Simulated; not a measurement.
# GaN (Fm-3m): vibrational entropy S against temperature, fitted and tested on a withheld row

System: GaN (Fm-3m), 1 Ga and 1 N in the cell. Cell as run: a = 2.956, b = 2.956, c = 2.956 Å, angles 60.0, 60.0, 60.0°, 2 atoms. From the study “GaN (Fm-3m): from the cell to its phonons”.

Method: DFT LDA, scalar-relativistic, plane waves, PAW. Settings shared by all rows: cutoff 420 eV, 16×16×16 k-mesh, 4×4×4 q-mesh, fixed occupations. Without the field, the optical modes at Γ form one degenerate level at 256 cm⁻¹. With the macroscopic field of the longitudinal modes the top of the zone-centre spectrum lies at 657 cm⁻¹, against 256 cm⁻¹ without it. These are harmonic frequencies at zero temperature: anharmonic shifts, linewidths and thermal expansion are left out.

Harmonic thermodynamic functions per atom, from the density of states. Interpolated from a 4×4×4 q mesh.

Results; the value marked ? is withheld:

| temperature (K) | vibrational entropy S (J/mol-atom/K) |
| --- | --- |
| 0 | 0.00 |
| 50 | 0.62 |
| 100 | 3.94 |
| 200 | 12.37 |
| 300 | 19.73 |
| 400 | 25.75 |
| 500 | ? |
| 600 | 34.96 |
| 700 | 38.60 |
| 800 | 41.80 |
| 900 | 44.65 |
| 1000 | 47.21 |

Q: Choose a law, fit it, and give the withheld vibrational entropy S (temperature = 500 K).

**Law.** At high temperature the harmonic entropy is S = 3R [ln(T/θ₀) + 1] + b/T², with kθ₀ the geometric mean of ħω, so S − 3R ln T is a straight line in 1/T² (3R = 24.943 J/(mol K), T in K). Only rows from 300 K up are used. In symbols, S − 3R ln T = c0 + c1 (10⁴/T²), with vibrational entropy S in J/mol-atom/K.

**Fit.** Least squares on 7 rows: the means are 0.0371096 for 10⁴/T² and -124.386 for S − 3R ln T; the sums about the means are Sxx = 0.00829651 and Sxy = 0.209808. So c1 = Sxy/Sxx = 25.2887 and c0 = -124.386 − c1 × 0.0371096 = -125.324.

| temperature (K) | 10⁴/T² | S − 3R ln T | computed | fit | computed − fit |
| --- | --- | --- | --- | --- | --- |
| 300 | 0.11111 | -122.5417 | 19.73 | 19.758 | -0.028 |
| 400 | 0.0625 | -123.6975 | 25.75 | 25.704 | 0.046 |
| 600 | 0.027778 | -124.6012 | 34.96 | 34.940 | 0.020 |
| 700 | 0.020408 | -124.8062 | 38.60 | 38.598 | 0.002 |
| 800 | 0.015625 | -124.9369 | 41.80 | 41.808 | -0.008 |
| 900 | 0.012346 | -125.0249 | 44.65 | 44.663 | -0.013 |
| 1000 | 0.01 | -125.0929 | 47.21 | 47.232 | -0.022 |

The intercept is 3R (1 − ln θ₀), so θ₀ = exp(1 − c0/3R) = 413 K, or 287 cm⁻¹.

**Prediction.** At temperature = 500 K, 10⁴/T² = 0.04, the fit gives S − 3R ln T = -124.3125, so the law predicts 30.701 J/mol-atom/K. The computed value is 30.74 J/mol-atom/K, 0.039 above the prediction (0.1 % of it). The row lies between fitted rows, so this is an interpolation.

Cost of the run (DFPT phonons, LDA, GaN, 2 atoms, k-mesh 16×16×16, cutoff 420 eV, q-mesh 4×4×4): 5.8 min of wall time on 4 threads of Arm Neoverse N1, shared host.

[Hosts, paths, dates, database ids (printed as entryN), source tags and the programs' standing remarks are cut or masked in the printed files.]
